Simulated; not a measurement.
## A convergence test on SrZrS3 (Pnma): k mesh of the density

Wanted: the cheapest k mesh of the density that holds the LDA gap of SrZrS3 (Pnma).

Calculated with an electronic-structure code; DFT, LDA, plane waves, PAW.

Most raw output is cut from this account.

## (1) Starting point

Symmetry: Pnma, No. 62, orthorhombic system. The conventional cell has a = 7.103 Å, b = 9.758 Å, c = 6.731 Å, α = 90.00°, β = 90.00°, γ = 90.00°. Nearest to Sr lie 8 S at 2.96 to 3.38 Å. Nearest to Zr lie 6 S at 2.53 to 2.56 Å. S has 2 Zr at 2.53 Å and 2 Sr at 2.96 to 2.97 Å nearest. Nearest to S lie 2 Zr at 2.54 to 2.56 Å and 3 Sr at 3.00 to 3.38 Å. Farther neighbours and most contacts between anions are not listed.

Geometry: measured lattice cell, ions relaxed with LDA; the structure entry is the Materials Project's. The runs that relaxed it are not among those shown. The default PAW set here is soft_2. Its files were made with PBE.

## (2) k mesh of the density: 2×1×2

The input, input.yaml:

```yaml
crystal:
  lattice:
    - [7.103, 0.0, 0.0]
    - [0.0, 9.758, 0.0]
    - [0.0, 0.0, 6.731]
  atoms:
    - { symbol: Sr, position: [0.0807734878, 0.25, 0.4749540424] }
    - { symbol: Sr, position: [0.4192265122, 0.75, 0.9749540424] }
    - { symbol: Sr, position: [0.5807734878, 0.25, 0.0250459576] }
    - { symbol: Sr, position: [0.9192265122, 0.75, 0.5250459576] }
    - { symbol: Zr, position: [0.0, 0.0, 0.0] }
    - { symbol: Zr, position: [0.5, 0.0, 0.5] }
    - { symbol: Zr, position: [0.5, 0.5, 0.5] }
    - { symbol: Zr, position: [0.0, 0.5, 0.0] }
    - { symbol: S, position: [0.5196191056, 0.75, 0.4027317532] }
    - { symbol: S, position: [0.9803808944, 0.25, 0.9027317532] }
    - { symbol: S, position: [0.0196191056, 0.75, 0.0972682468] }
    - { symbol: S, position: [0.4803808944, 0.25, 0.5972682468] }
    - { symbol: S, position: [0.3026785416, 0.0502321797, 0.1933251528] }
    - { symbol: S, position: [0.1973214584, 0.9497678203, 0.6933251528] }
    - { symbol: S, position: [0.8026785416, 0.4497678203, 0.3066748472] }
    - { symbol: S, position: [0.6973214584, 0.5502321797, 0.8066748472] }
    - { symbol: S, position: [0.3026785416, 0.4497678203, 0.1933251528] }
    - { symbol: S, position: [0.1973214584, 0.5502321797, 0.6933251528] }
    - { symbol: S, position: [0.8026785416, 0.0502321797, 0.3066748472] }
    - { symbol: S, position: [0.6973214584, 0.9497678203, 0.8066748472] }
kpoints:
  mp_grid: { grid: [2, 1, 2] }
  band_path:
    path:
      - [0.0, 0.0, 0.0]
      - [0.5, 0.0, 0.0]
      - [0.5, 0.5, 0.0]
      - [0.0, 0.5, 0.0]
      - [0.0, 0.0, 0.5]
      - [0.5, 0.0, 0.5]
      - [0.5, 0.5, 0.5]
      - [0.0, 0.5, 0.5]
    npoints: 1
hamiltonian:
  xc: lda
scf:
  occupations: { method: fixed }
  n_extra_bands: 10
output:
  eigenvalues: true
  write_density: true
  write_potential: true
  elf: true
  volumetric_format: npy
```

On the command line:

```
$ dft run input.yaml --threads 3 --pin off --max-ram 92160MiB --backend cuda --events-out ev --progress --plain --runs-dir out --devices 1 --max-vram 13GiB
```

Run time: 5.7 s. Hardware: 1 × NVIDIA H100 80GB HBM3 (shared by 6 runs) with 3 threads of AMD EPYC 7R13 (Zen 3), shared host; peak memory 1.1 GiB.

Numbers from this step:

```
gap                  : 1.013 eV
valence top at       : Γ
conduction bottom at : Γ
least direct gap     : 1.013 eV
```

The gap is direct, at Γ.

## (3) k mesh of the density: 2×2×2

input.yaml: that of step 2 with these lines changed.

```diff
@@ -27,3 +27,3 @@
 kpoints:
-  mp_grid: { grid: [2, 1, 2] }
+  mp_grid: { grid: [2, 2, 2] }
   band_path:
```

Run time: 7.3 s. Hardware: 1 × NVIDIA H100 80GB HBM3 (shared by 6 runs) with 3 threads; peak memory 1.1 GiB.

This step gave:

```
gap                  : 1.050 eV
valence top at       : Γ
conduction bottom at : Γ
least direct gap     : 1.050 eV
```

The gap is 1.050 eV, +0.037 eV from the run before at this level.

## (4) k mesh of the density: 4×2×4 (the default)

input.yaml: that of step 3 with these lines changed.

```diff
@@ -27,14 +27,10 @@
 kpoints:
-  mp_grid: { grid: [2, 2, 2] }
+  mp_grid: { grid: [4, 2, 4] }
   band_path:
     path:
-      - [0.0, 0.0, 0.0]
-      - [0.5, 0.0, 0.0]
-      - [0.5, 0.5, 0.0]
-      - [0.0, 0.5, 0.0]
-      - [0.0, 0.0, 0.5]
-      - [0.5, 0.0, 0.5]
-      - [0.5, 0.5, 0.5]
-      - [0.0, 0.5, 0.5]
-    npoints: 1
+      - [[0.0, 0.0, 0.0], [0.5, 0.0, 0.0], [0.5, 0.5, 0.0], [0.0, 0.5, 0.0], [0.0, 0.0, 0.0], [0.0, 0.0, 0.5], [0.5, 0.0, 0.5], [0.5, 0.5, 0.5], [0.0, 0.5, 0.5], [0.0, 0.0, 0.5]]
+      - [[0.5, 0.0, 0.0], [0.5, 0.0, 0.5]]
+      - [[0.0, 0.5, 0.0], [0.0, 0.5, 0.5]]
+      - [[0.5, 0.5, 0.0], [0.5, 0.5, 0.5]]
+    npoints: 10
 hamiltonian:
@@ -42,3 +38,3 @@
 scf:
-  occupations: { method: fixed }
+  occupations: { method: fermi_dirac, width: 0.02 }
   n_extra_bands: 10
```

Wall time 17 s (1 × NVIDIA H100 80GB HBM3 (shared by 6 runs) with 3 threads); peak memory 1.3 GiB; 33 s of CPU time.

Numbers from this step:

- gap: 1.082 eV
- valence top at: Γ
- conduction bottom at: Γ
- least direct gap: 1.082 eV

The gap is 1.082 eV, +0.032 eV from the run before at this level.

## (5) k mesh of the density: 6×4×6

input.yaml, the sections that differ from step 4:

```yaml
kpoints:
  mp_grid: { grid: [6, 4, 6] }
  band_path:
    path:
      - [0.0, 0.0, 0.0]
      - [0.5, 0.0, 0.0]
      - [0.5, 0.5, 0.0]
      - [0.0, 0.5, 0.0]
      - [0.0, 0.0, 0.5]
      - [0.5, 0.0, 0.5]
      - [0.5, 0.5, 0.5]
      - [0.0, 0.5, 0.5]
    npoints: 1
scf:
  occupations: { method: fixed }
  n_extra_bands: 10
output:
  eigenvalues: true
# crystal, hamiltonian: as in step 4
```

Elapsed: 15 s, on 1 × NVIDIA H100 80GB HBM3 (shared by 6 runs) with 3 threads; peak memory 1.1 GiB.

This step gave:

* gap: 1.088 eV
* valence top at: Γ
* conduction bottom at: Γ
* least direct gap: 1.088 eV

The gap is 1.088 eV, +0.006 eV from the run before at this level.

## (6) The series

Differences are against the last row; a negative gap means that bands overlap, and a run with a band path holds that path's time. Times are wall times on 1 × NVIDIA H100 80GB HBM3 (shared by 6 runs) with 3 threads of AMD EPYC 7R13 (Zen 3), shared host, good to a factor of about two.

```csv
k mesh of the density,gap (eV),direct gap (eV),gap error (eV),energy error (meV/atom),irreducible k,time
2×1×2,1.013,1.013,−0.074,+36.2,4,5.7 s
2×2×2,1.050,1.050,−0.038,+13.3,8,7.3 s
4×2×4,1.082,1.082,−0.006,+1.8,18,17 s
6×4×6,1.088,1.088,+0.000,+0.0,48,15 s
```

## (7) Results

```yaml
2x1x2: 1.013 eV
2x2x2: 1.050 eV
4x2x4: 1.082 eV
6x4x6: 1.088 eV
```

In words: The gap holds to 0.02 eV from 4×2×4 on. At 2×1×2 the gap is off by −0.074 eV and the energy by +36 meV/atom. The gap is read over the mesh and added points near the edges, so meshes differ mainly through the density and, for a hybrid, the exchange operator.

[Paths, hosts, dates, memory and timing lines, banners, echoed tables and standing remarks are left out of the program output.]

[Logs are printed without paths, hosts, clocks, repeated set-up lines and the standing remarks that a program may print on its own settings, such as how far it seeks lower states.]

[Runs of the session that timed out or met a known fault of the program may be left out.]

[Cells called generated may have been cut or substituted from an entry of the Crystallography Open Database or the Materials Project.]

[Hosts, paths, dates, database ids (printed as entryN), source tags and the programs' standing remarks are cut or masked in the printed files.]
